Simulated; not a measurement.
## Magnetic state of MnGa2S4 from several starts

Does MnGa2S4 prefer parallel or opposed moments?

Method: LDA with U = 2.4 eV on Mn d; plane-wave spin-polarised DFT, collinear, default PAW files, self-consistent single point.

**1. The starting structure**

Symmetry: R3m, No. 160, trigonal system. The conventional cell has a = 3.745 Å, b = 3.745 Å, c = 37.206 Å, α = 90.00°, β = 90.00°, γ = 120.00°. Nearest to Mn lie 4 S at 2.33 to 2.44 Å. Ga has 6 S at 2.48 to 2.58 Å nearest. Ga has 4 S at 2.28 to 2.36 Å nearest. Nearest to S lie 3 Mn at 2.33 Å. Nearest to S lie 3 Ga at 2.36 Å. Nearest to S lie 1 Mn at 2.44 Å and 3 Ga at 2.48 Å. Farther neighbours and most contacts between anions are not listed.

**2. Run 1 (ferro +)**

The first start has every moment pointing the same way.

input.yaml

```yaml
crystal:
  lattice:
    - [1.8724448768, 1.0810565537, 12.4020845841]
    - [-1.8724448768, 1.0810565537, 12.4020845841]
    - [0.0, -2.1621131073, 12.4020845841]
  atoms:
    - { symbol: Mn, position: [0.234646, 0.234646, 0.234646], spin: 4.5 }
    - { symbol: Ga, position: [0.99925, 0.99925, 0.99925] }
    - { symbol: Ga, position: [0.764927, 0.764927, 0.764927] }
    - { symbol: S, position: [0.878152, 0.878152, 0.878152] }
    - { symbol: S, position: [0.12337, 0.12337, 0.12337] }
    - { symbol: S, position: [0.300107, 0.300107, 0.300107] }
    - { symbol: S, position: [0.703547, 0.703547, 0.703547] }
magnetization:
  spin_polarized: true
kpoints:
  mp_grid: { grid: [8, 8, 8] }
hamiltonian:
  xc: lda
  hubbard:
    sites: [{ species: Mn, l: d, u_eff: 2.4 }]
    projectors: ortho-atomic
scf:
  occupations: { method: fermi_dirac, width: 0.02 }
checkpoint:
  write: ground.run
  compress: false
  write_wavefunctions: false
  write_every: 100000
```

Started as:

```console
> dft run input.yaml --threads 4 --pin off --max-ram 8192MiB --backend cpu --events-out ev --progress --plain --runs-dir out
```

Numbers of over 12 decimals in the logs are rounded to 6 here.

The program printed:

```text
basis.fft_grid_basis auto: the FFT boxes are laid along the combinations [[1, 0, -1], [0, 1, -1], [0, 0, 1]] of the cell's own vectors, 3.745, 3.745 and 12.589 Å long. The dense box has 27×27×90 points. Along the cell's own vectors, as sized, it would have 90×90×90, 11.11 times as many. Of the 6 symmetry operations that the crystal satisfies within crystal.symmetry.tolerance (time reversal apart; of a slab, those tha [...]
Engine: dft, aarch64-unknown-linux-gnu
Pseudopotentials: kind: paw
Pseudopotential: Mn, paw, valence charge 15, recommended cutoff 420 eV (normal), Mn.paw
Pseudopotential: Ga, paw, valence charge 13, recommended cutoff 420 eV (normal), Ga.paw
Pseudopotential: S, paw, valence charge 6, recommended cutoff 420 eV (normal), S.paw
Functional definition: SPW92
  exchange = slater_x
  correlation = pw_c
Crystal: 7 atoms, lattice volume = 150.627 Å³
Basis set: ecut = 420 eV, 2951 PW (Γ), FFT grids on a1−a3, a2−a3, a3
Bands: 42, of which v1, the nominal top of the filled ones, is band 33 counted from 1 (32 counted from 0)
Symmetry: 6 space group operations
Space group: R3m (ITA 160), of the structure as read, at distance tolerance 5.3e-5 Å
Magnetic group: BNS 160.65 (UNI 1295), of the structure as read, at distance tolerance 5.3e-5 Å
k-points: 65 of 512 (time reversal used)
Non-local potential: Mn, projectors of the file, l = 0: 3, l = 1: 2, l = 2: 3, l = 3: 1
Non-local potential: Ga, projectors of the file, l = 0: 2, l = 1: 2, l = 2: 3, l = 3: 1
Non-local potential: S, projectors of the file, l = 0: 2, l = 1: 2, l = 2: 2
PAW form: soft (Blöchl's): semilocal exchange-correlation on the pseudo side does not see the compensation charge
PAW frozen core: Mn, regenerated for the run's functional, and the local potential with it (the file was generated under x = pbe(κ = 0.804, μ = 0.219515), c = pbe(β = 0.066725))
PAW frozen core: Ga, regenerated for the run's functional, and the local potential with it (the file was generated under x = pbe(κ = 0.804, μ = 0.219515), c = pbe(β = 0.066725))
PAW frozen core: S, regenerated for the run's functional, and the local potential with it (the file was generated under x = pbe(κ = 0.804, μ = 0.219515), c = pbe(β = 0.066725))
PAW one-centre angular grid: Mn, 590 points (default); XC on 64 Gauss nodes
PAW one-centre angular grid: Ga, 590 points (default); XC on 64 Gauss nodes
PAW one-centre angular grid: S, 110 points (default); XC on 64 Gauss nodes
Initial density: superposition of atomic densities (chi_scale 0.1, normalization cell, long waves kept (reshape's long-wave potential 0.83 eV rms))
Starting moments: Σ|m| = 4.5 μB on 1 of 7 sites
Initial wavefunctions: pseudopotential atomic-orbital guess
Functional: x = slater, c = lda
SCF iter   1: F=—  HF=-14738.990120 eV  |F-HF|=—  |Δ(HF+E_count)|=         —  Δρ=8.12e-2 (↑2.91e-2 ↓8.12e-2)  dr2=7.34e1  dr2_m=1.24e0  M=3.675 μB ∫|m|=3.790 μB  β_m=0.30  ethr=3.10e-3  ⟨swp⟩=6.9  Hψ=22118  notcnv=0
preconditioner: auto → Kerker (q_TF=auto, 2.372 Å⁻¹)  [metal: Δε(μ)=0.015 eV  Ē_g=11.289 eV  σ=0.020 eV  W_gap=0.19  n_scr=44 (ndim 8)  ℏωp=22.8 eV  f_vac=0.020  D(μ)=5.09/eV (n_scr^D=44)]
spin=Collinear: Kerker preconditioning applied to the charge; magnetization (m = ρ↑ − ρ↓) channel mixes plain (no charge-response kernel on spin).
SCF iter   2: F=—  HF=-14737.320445 eV  |F-HF|=—  |Δ(HF+E_count)|=    1.67e0  Δρ=2.55e-2 (↑2.29e-2 ↓2.55e-2)  dr2=7.63e0  dr2_m=1.61e-1  M=5.000 μB ∫|m|=5.003 μB  β_m=1.00  ethr=3.10e-3  ⟨swp⟩=3.0  Hψ=12457  notcnv=0  defer=435
preconditioner: auto → Resta (q_TF=auto, 2.372 Å⁻¹)  ε∞=4.7  [insulator: Δε(μ)=0.276 eV  Ē_g=11.893 eV  σ=0.020 eV  W_gap=1.00  n_scr=44 (ndim 8)  ℏωp=22.8 eV  f_vac=0.021  D(μ)=0.00/eV (n_scr^D=0)  ε∞_Penn≈4.7]
spin=Collinear: Resta preconditioning applied to the charge; magnetization (m = ρ↑ − ρ↓) channel mixes plain (no charge-response kernel on spin).
SCF iter   3: F=—  HF=-14736.259863 eV  |F-HF|=—  |Δ(HF+E_count)|=    1.06e0  Δρ=1.23e-2 (↑1.14e-2 ↓1.23e-2)  dr2=3.48e0  dr2_m=6.88e-3  M=4.988 μB ∫|m|=4.995 μB  β_m=1.00  ethr=3.10e-3  ⟨swp⟩=2.5  Hψ=10322  notcnv=0  defer=455
SCF iter   4: F=—  HF=-14735.664553 eV  |F-HF|=—  |Δ(HF+E_count)|=   5.95e-1  Δρ=6.70e-3 (↑6.70e-3 ↓6.03e-3)  dr2=4.25e-1  dr2_m=3.02e-3  M=4.769 μB ∫|m|=4.805 μB  β_m=0.30  ethr=3.10e-3  ⟨swp⟩=3.6  Hψ=11467  notcnv=0  defer=409
SCF iter   5: F=—  HF=-14735.631974 eV  |F-HF|=—  |Δ(HF+E_count)|=   3.26e-2  Δρ=4.92e-3 (↑4.92e-3 ↓3.21e-3)  dr2=1.24e-1  dr2_m=5.37e-3  M=4.734 μB ∫|m|=4.777 μB  β_m=0.30  ethr=6.54e-4  ⟨swp⟩=3.4  Hψ=10003  notcnv=0  defer=402
Mixer restart at iter 5: flushing history
spin-set hold released at iteration 5 (site moments contracting): the magnetisation degrees of freedom join the quasi-Newton model from the next iteration; the mixer history was flushed
SCF iter   6: F=—  HF=-14735.636412 eV  |F-HF|=—  |Δ(HF+E_count)|=   4.44e-3  Δρ=2.87e-3 (↑2.87e-3 ↓1.99e-3)  dr2=3.85e-2  dr2_m=2.99e-3  M=4.701 μB ∫|m|=4.755 μB  β_m=0.50  ethr=1.91e-4  ⟨swp⟩=2.2  Hψ=6800  notcnv=0  defer=402
SCF iter   7: F=—  HF=-14735.649652 eV  |F-HF|=—  |Δ(HF+E_count)|=   1.32e-2  Δρ=1.05e-3 (↑9.12e-4 ↓1.05e-3)  dr2=8.46e-3  dr2_m=4.22e-4  M=4.692 μB ∫|m|=4.756 μB  β_m=0.58  ethr=5.92e-5  ⟨swp⟩=2.9  Hψ=7826  notcnv=0  defer=400
SCF iter   8: F=—  HF=-14735.650206 eV  |F-HF|=—  |Δ(HF+E_count)|=   5.54e-4  Δρ=3.21e-4 (↑3.21e-4 ↓3.16e-4)  dr2=7.11e-4  dr2_m=5.23e-5  M=4.688 μB ∫|m|=4.756 μB  β_m=0.68  ethr=1.30e-5  ⟨swp⟩=2.7  Hψ=7893  notcnv=0  defer=400
SCF iter   9: F=—  HF=-14735.650314 eV  |F-HF|=—  |Δ(HF+E_count)|=   1.08e-4  Δρ=4.15e-4 (↑4.15e-4 ↓1.37e-4)  dr2=7.93e-4  dr2_m=3.47e-5  M=4.689 μB ∫|m|=4.758 μB  β_m=0.68  ethr=1.09e-6  ⟨swp⟩=2.3  Hψ=8980  notcnv=0  defer=384
SCF iter  10: F=—  HF=-14735.650265 eV  |F-HF|=—  |Δ(HF+E_count)|=   4.93e-5  Δρ=1.20e-4 (↑1.20e-4 ↓6.22e-5)  dr2=1.49e-4  dr2_m=2.76e-6  M=4.688 μB ∫|m|=4.756 μB  β_m=0.69  ethr=1.09e-6  ⟨swp⟩=2.1  Hψ=6925  notcnv=0  defer=380
SCF iter  11: F=—  HF=-14735.650266 eV  |F-HF|=—  |Δ(HF+E_count)|=   1.55e-6  Δρ=2.63e-5 (↑2.55e-5 ↓2.63e-5)  dr2=6.53e-6  dr2_m=7.19e-8  M=4.689 μB ∫|m|=4.757 μB  β_m=0.70  ethr=2.29e-7  ⟨swp⟩=2.1  Hψ=7800  notcnv=0  defer=376
SCF iter  12: F=—  HF=-14735.650268 eV  |F-HF|=—  |Δ(HF+E_count)|=   1.07e-6  Δρ=1.66e-5 (↑1.66e-5 ↓1.34e-5)  dr2=1.17e-6  dr2_m=8.80e-8  M=4.689 μB ∫|m|=4.757 μB  β_m=0.68  ethr=1.00e-8  ⟨swp⟩=2.0  Hψ=8624  notcnv=0  defer=376
SCF iter  13: F=—  HF=-14735.650268 eV  |F-HF|=—  |Δ(HF+E_count)|=   1.73e-7  Δρ=6.30e-6 (↑6.30e-6 ↓3.42e-6)  dr2=1.62e-7  dr2_m=1.26e-8  M=4.689 μB ∫|m|=4.757 μB  β_m=0.76  ethr=1.81e-9  ⟨swp⟩=2.0  Hψ=8776  notcnv=0  defer=376
SCF iter  14: F=-14735.650268 eV  HF=-14735.650268 eV  |F-HF|=3.78e-9  |Δ(HF+E_count)|=   5.56e-8  Δρ=2.34e-6 (↑2.34e-6 ↓1.38e-6)  dr2=2.01e-8  dr2_m=6.19e-10  M=4.689 μB ∫|m|=4.757 μB  ethr=1.54e-10  ⟨swp⟩=2.0  Hψ=10212  notcnv=0
SCF 1 converged in 14 iterations: F = -14735.650268 eV  dr2 = 2.01e-8
  greatest PAW one-centre occupation: 1.004 electrons in one spin orbital (limit 2), on the Mn atom at site 0 (counted from 0), in its partial waves of l = 1
SCF converged after 14 iterations
Magnetization: 4.6887 μB (34.8443 up, 30.1557 down)
Absolute magnetization: 4.7560 μB (∫|ρ↑−ρ↓|, with the PAW one-centre terms)
Spin contamination: 0.1419 ħ² per cell (⟨S²⟩ above its minimum at these occupations)
Per-site moments (μB) at R_I (Å): [(3.999458, 0.960097), (0.0014926, 1.021700), (0.00365551, 0.942034), (0.027139, 0.960097), (0.00601168, 0.971569), (0.00657173, 1.004668), (0.00853275, 0.942034)]
Free energy (F): -14735.650268 eV
Harris-Foulkes:  -14735.650268 eV  (|F-HF|=3.78e-9)
Internal energy: -14735.646227 eV  (E = F + TS)
E sigma→0 (E₀):  -14735.648247 eV
Entropy (-TS):   -0.004041 eV (-0.577 meV/atom)
Fermi energy:    6.710411 eV
--- Per-component energies (eV) ---
  E_band       = -553.805964
  E_kinetic    = 954.632250
  E_local      = -8137.135776  (includes V_loc(G=0)·N_el)
  E_nonlocal   = 1230.074391
  E_hartree    = 3586.750946
  E_xc         = -629.219056
  E_vxc        = -605.473150  (∫ρ·V_xc dr)
  E_hubbard    = 0.671144  (on-site DFT+U / exact-exchange correction)
  E_vhub       = -5.125404  (the Hubbard potential's part of the band-sum identity)
  E_paw        = -7353.261136  (= ΣΔE_a)
  E_vpaw       = -1164.286611  (= ΣTr[D̂ρ^β])
  E_aug_tail   = -0.000263  (compensation charges beyond the density's cutoff)
  E_ewald      = -4392.612430
  E_core_change = 4.453703  (= ΣΔE_core)
  E_smearing   = -0.004041  (= −TS)
  E_closure    = 0.000000  (closes the sum)
  Σ components = -14735.650268   (vs F -14735.650268, Δ=0.00e0)
Occupation matrices written to <dir>
```

Wall time 31 s (4 threads of Arm Neoverse V2, shared host); peak memory 0.93 GiB; 1.9 min of CPU time.

The column dr2 measures how far the density is from self-consistency, as an energy; F and HF (Harris–Foulkes) agree once it is small.

Site moment by atom:

```
atom  site moment (μB)
 Mn1              4.00
 Ga2              0.00
 Ga3              0.00
  S4              0.03
  S5              0.01
  S6              0.01
  S7              0.01
```

The run ends ferromagnetic, with moments up to 4.00 μB.

**3. Run 2 (antiferro q=(0,0,1/2) +−)**

Wavevectors q are in fractions of the reciprocal vectors of the first cell as typed.

Opposed moments come next; the k mesh has the same density, so that energies compare.

The shells start from the occupation matrices of the lowest run so far, in the hope that the orders share one orbital state.

The cell is doubled to 14 atoms to hold this order.

input.yaml

```yaml
crystal:
  lattice:
    - [1.8724448768, 1.0810565537, 12.4020845841]
    - [-1.8724448768, 1.0810565537, 12.4020845841]
    - [0.0, -4.3242262146, 24.8041691682]
  atoms:
    - { symbol: Mn, position: [0.234646, 0.234646, 0.117323], spin: 4.5 }
    - { symbol: Mn, position: [0.234646, 0.234646, 0.617323], spin: -4.5 }
    - { symbol: Ga, position: [0.99925, 0.99925, 0.499625] }
    - { symbol: Ga, position: [0.99925, 0.99925, 0.999625] }
    - { symbol: Ga, position: [0.764927, 0.764927, 0.3824635] }
    - { symbol: Ga, position: [0.764927, 0.764927, 0.8824635] }
    - { symbol: S, position: [0.878152, 0.878152, 0.439076] }
    - { symbol: S, position: [0.878152, 0.878152, 0.939076] }
    - { symbol: S, position: [0.12337, 0.12337, 0.061685] }
    - { symbol: S, position: [0.12337, 0.12337, 0.561685] }
    - { symbol: S, position: [0.300107, 0.300107, 0.1500535] }
    - { symbol: S, position: [0.300107, 0.300107, 0.6500535] }
    - { symbol: S, position: [0.703547, 0.703547, 0.3517735] }
    - { symbol: S, position: [0.703547, 0.703547, 0.8517735] }
magnetization:
  spin_polarized: true
kpoints:
  mp_grid: { grid: [8, 8, 4] }
hamiltonian:
  xc: lda
  hubbard:
    occupation_matrices:
      a0_more:
        matrix:
          - [0.9848, 0.0, 0.0, 0.0, 0.0]
          - [0.0, 0.9793, 0.0, 0.0, -0.0155]
          - [0.0, 0.0, 0.9793, -0.0155, 0.0]
          - [0.0, 0.0, -0.0155, 0.9704, 0.0]
          - [0.0, -0.0155, 0.0, 0.0, 0.9704]
      a0_less:
        matrix:
          - [0.1201, 0.0, 0.0, 0.0, 0.0]
          - [0.0, 0.0821, 0.0, 0.0, 0.0386]
          - [0.0, 0.0, 0.0821, 0.0386, 0.0]
          - [0.0, 0.0, 0.0386, 0.1106, 0.0]
          - [0.0, 0.0386, 0.0, 0.0, 0.1106]
    sites:
      - { site: 0, l: d, u_eff: 2.4, starting_ns: [{ spin: up, occupation_matrix: a0_more }, { spin: down, occupation_matrix: a0_less }] }
      - { site: 1, l: d, u_eff: 2.4, starting_ns: [{ spin: up, occupation_matrix: a0_less }, { spin: down, occupation_matrix: a0_more }] }
    projectors: ortho-atomic
scf:
  occupations: { method: fermi_dirac, width: 0.02 }
  lower_state_search: "off"
checkpoint:
  write: ground.run
  compress: false
  write_wavefunctions: false
  write_every: 100000
output:
  write_density: true
  write_potential: true
  elf: true
  volumetric_format: npy
```

The program printed:

```text
[...]
Crystal: 14 atoms, lattice volume = 301.254 Å³
Basis set: ecut = 420 eV, 5889 PW (Γ)
Bands: 84, of which v1, the nominal top of the filled ones, is band 65 counted from 1 (64 counted from 0)
Symmetry: 2 space group operations
[...]
k-points: 78 of 256 (time reversal used)
[...]
Starting moments: Σ|m| = 9 μB on 2 of 14 sites
Starting magnetic order: antiferromagnet; a translation exchanges its spin sublattices: spin-degenerate at every k-point
[...]
SCF iter   1: F=—  HF=-29478.407108 eV  |F-HF|=—  |Δ(HF+E_count)|=         —  Δρ=5.88e-2 (↑5.88e-2 ↓5.88e-2)  dr2=1.20e2  dr2_m=2.53e0  M=0.000 μB ∫|m|=7.061 μB  β_m=0.30  ethr=3.10e-3  ⟨swp⟩=6.1  Hψ=24590  notcnv=0  defer=178
[...]
SCF iter  15: F=-29471.511740 eV  HF=-29471.511740 eV  |F-HF|=7.68e-10  |Δ(HF+E_count)|=   1.78e-9  Δρ=1.01e-6 (↑1.01e-6 ↓1.01e-6)  dr2=1.18e-8  dr2_m=6.60e-10  M=0.000 μB ∫|m|=9.106 μB  ethr=7.69e-11  ⟨swp⟩=12.3  Hψ=26115  notcnv=0
SCF 1 converged in 15 iterations: F = -29471.511740 eV  dr2 = 1.18e-8
[...]
SCF converged after 15 iterations
Magnetization: 0.0000 μB (65.0000 up, 65.0000 down)
Absolute magnetization: 9.1070 μB (∫|ρ↑−ρ↓|, with the PAW one-centre terms)
[...]
Per-site moments (μB) at R_I (Å): [(3.888851, 0.960097), (-3.888851, 0.960097), (-0.00435384, 1.021700), (0.00435384, 1.021700), (0.00163254, 0.942034), (-0.00163254, 0.942034), (0.013448, 0.960097), (-0.013448, 0.960097), (-0.00368395, 0.971569), (0.00368395, 0.971569), (-0.0004227, 1.004668), (0.0004227, 1.004668), (0.00724623, 0.942034), (-0.00724623, 0.942034)]
Free energy (F): -29471.511740 eV
[...]
Internal energy: -29471.508255 eV  (E = F + TS)
E sigma→0 (E₀):  -29471.509997 eV
Entropy (-TS):   -0.003485 eV (-0.249 meV/atom)
Fermi energy:    6.585383 eV
[...]
--- Specified on-site occupations, and those of the state reported ---
  electrons in the specified blocks: 10.7794 specified, 10.9165 found
  site 1 (l=d) ↑: largest change of an orbital's occupation 0.0486; electrons 0.5055 specified, 0.5928 found; spectral distance 0.0531
  site 0 (l=d) ↓: largest change of an orbital's occupation 0.0486; electrons 0.5055 specified, 0.5928 found; spectral distance 0.0531
[...]
--- Band table (eV; the first three rows and the last of 156) ---
  k-point 0 ↑: bands = [... 61 lower, 5.0220, 5.7662, 5.9337, 6.2014, 6.5704, 6.7629, 7.1955, 7.2237, ... 15 higher]
  k-point 1 ↑: bands = [... 61 lower, 4.8716, 5.7387, 5.9727, 6.6213, 6.7510, 6.9906, 7.4077, 7.6688, ... 15 higher]
  k-point 2 ↑: bands = [... 61 lower, 4.8543, 5.6439, 5.9448, 6.7392, 7.0787, 7.1269, 7.6886, 7.7779, ... 15 higher]
  k-point 77 ↓: bands = [... 61 lower, 4.8655, 5.6513, 6.0143, 6.7402, 7.0675, 7.1626, 7.6741, 7.7435, ... 15 higher]
Occupation matrices written to <dir>
```

It took 1.9 min on 4 threads; peak memory 3.4 GiB.

Site moment by atom:

```csv
atom,site moment (μB)
Mn1,3.89
Mn2,-3.89
Ga3,0.00
Ga4,0.00
Ga5,0.00
Ga6,0.00
S7,0.01
S8,-0.01
S9,0.00
S10,0.00
S11,0.00
S12,0.00
S13,0.01
S14,-0.01
```

The run ends antiferromagnetic, with moments up to 3.89 μB, 15.1 meV an atom below the first run in free energy.

**4. Order 3, typed as ferro +**

The density is converged from the given moments; the state reached depends on that start.

The same order again, its shells started from the orbital state of the lowest run.

input.yaml

```yaml
crystal:
  lattice:
    - [1.8724448768, 1.0810565537, 12.4020845841]
    - [-1.8724448768, 1.0810565537, 12.4020845841]
    - [0.0, -2.1621131073, 12.4020845841]
  atoms:
    - { symbol: Mn, position: [0.234646, 0.234646, 0.234646], spin: 4.5 }
    - { symbol: Ga, position: [0.99925, 0.99925, 0.99925] }
    - { symbol: Ga, position: [0.764927, 0.764927, 0.764927] }
    - { symbol: S, position: [0.878152, 0.878152, 0.878152] }
    - { symbol: S, position: [0.12337, 0.12337, 0.12337] }
    - { symbol: S, position: [0.300107, 0.300107, 0.300107] }
    - { symbol: S, position: [0.703547, 0.703547, 0.703547] }
magnetization:
  spin_polarized: true
kpoints:
  mp_grid: { grid: [8, 8, 8] }
hamiltonian:
  xc: lda
  hubbard:
    occupation_matrices:
      a0_more:
        matrix:
          - [0.9828, 0.0, -0.0001, -0.0006, 0.0]
          - [0.0, 0.97, 0.0, 0.0, -0.0228]
          - [-0.0001, 0.0, 0.9761, -0.0162, 0.0]
          - [-0.0006, 0.0, -0.0162, 0.974, 0.0]
          - [0.0, -0.0228, 0.0, 0.0, 0.9625]
      a0_less:
        matrix:
          - [0.1222, 0.0, -0.0032, 0.002, 0.0]
          - [0.0, 0.0916, 0.0, 0.0, 0.0385]
          - [-0.0032, 0.0, 0.1053, 0.057, 0.0]
          - [0.002, 0.0, 0.057, 0.1459, 0.0]
          - [0.0, 0.0385, 0.0, 0.0, 0.1278]
    sites:
      - { site: 0, l: d, u_eff: 2.4, starting_ns: [{ spin: up, occupation_matrix: a0_more }, { spin: down, occupation_matrix: a0_less }] }
    projectors: ortho-atomic
scf:
  occupations: { method: fermi_dirac, width: 0.02 }
  lower_state_search: "off"
checkpoint:
  write: ground.run
  compress: false
  write_wavefunctions: false
  write_every: 100000
```

The program printed:

```text
Warning: crystal.symmetry: narrowed to the stabiliser of the occupation matrices — unitary ops 6 → 2; lowered by the specified shell (site 0, l: d); largest admitted image defect 8.9e-16, smallest excluded 1.4e-2 — at a splitting's scale: the group the occupation matrices' own texture admits
[...]
Crystal: 7 atoms, lattice volume = 150.627 Å³
[...]
Free energy (F): -14735.650268 eV
[...]
Internal energy: -14735.646228 eV  (E = F + TS)
E sigma→0 (E₀):  -14735.648248 eV
Entropy (-TS):   -0.004040 eV (-0.577 meV/atom)
Fermi energy:    6.710348 eV
[...]
--- Specified on-site occupations, and those of the state reported ---
  electrons in the specified blocks: 5.4582 specified, 5.3897 found
[...]
Occupation matrices written to <dir>
[key lines of the parts left out:]
SCF converged after 13 iterations
Magnetization: 4.6887 μB (34.8443 up, 30.1557 down)
```

The job ended after 67 s (4 threads; peak memory 1.7 GiB; 4.3 min of CPU time).

Site moment by atom:

```
atom  site moment (μB)
 Mn1              4.00
 Ga2              0.00
 Ga3              0.00
  S4              0.03
  S5              0.01
  S6              0.01
  S7              0.01
```

The run ends ferromagnetic, with moments up to 4.00 μB.

It ends on the same state as the earlier run of this order.

**5. The states side by side**

Lowest of the starts tried; no proof of the ground state. Ranking, by row:

| typed order | final state | order kept | energy over the lowest (meV an atom) | energy (meV a magnetic atom) | largest moment (μB) | net moment (μB a cell) | atoms |
| --- | --- | --- | --- | --- | --- | --- | --- |
| antiferro q=(0,0,1/2) +- | antiferromagnetic | yes | 0 | 0 | 3.889 | 0 | 14 |
| ferro + | ferromagnetic | yes | 15.09 | 105.6 | 3.999 | 4.689 | 7 |

**6. Summary of results**

| Item | Value |
| --- | --- |
| lowest state found | antiferromagnetic (typed antiferro q=(0,0,1/2) +−) |
| largest site moment in that state | 3.89 μB |
| net moment a cell in that state | 0 μB |
| next state | ferromagnetic, 106 meV a magnetic atom higher |

In words: Of the runs that finished, the antiferromagnetic state from the start «antiferro q=(0,0,1/2) +−» lies lowest, with moments up to 3.89 μB, 106 meV a magnetic atom below the next, a ferromagnetic state. The moments on Mn change by no more than 3 % between the orders, so they keep their size.

**Limits.** Only free energies at a smearing of 0.02 eV are compared; with states at the Fermi level the differences shift at zero width. Only 2 distinct collinear end states were compared; further patterns, canted and longer-period orders are not in the ranking. The cell is a computed entry of a database, at its computed volume; whether it is the phase that this substance takes at low temperature was not checked, so the results belong to this structure alone. The program's own search for lower states was off in the run that this rests on.

[Logs and program files are shortened in this print: banners, set-up blocks, solver, clock and traceback lines can be left out without a mark of their own.]

[Logs are printed without paths, hosts, clocks, repeated set-up lines and the standing remarks that a program may print on its own settings, such as how far it seeks lower states.]

[Hosts, paths, dates, database ids (printed as entryN), source tags and the programs' standing remarks are cut or masked in the printed files.]

[Where a cell is said to come from a database of computed structures, the database is the Materials Project.]
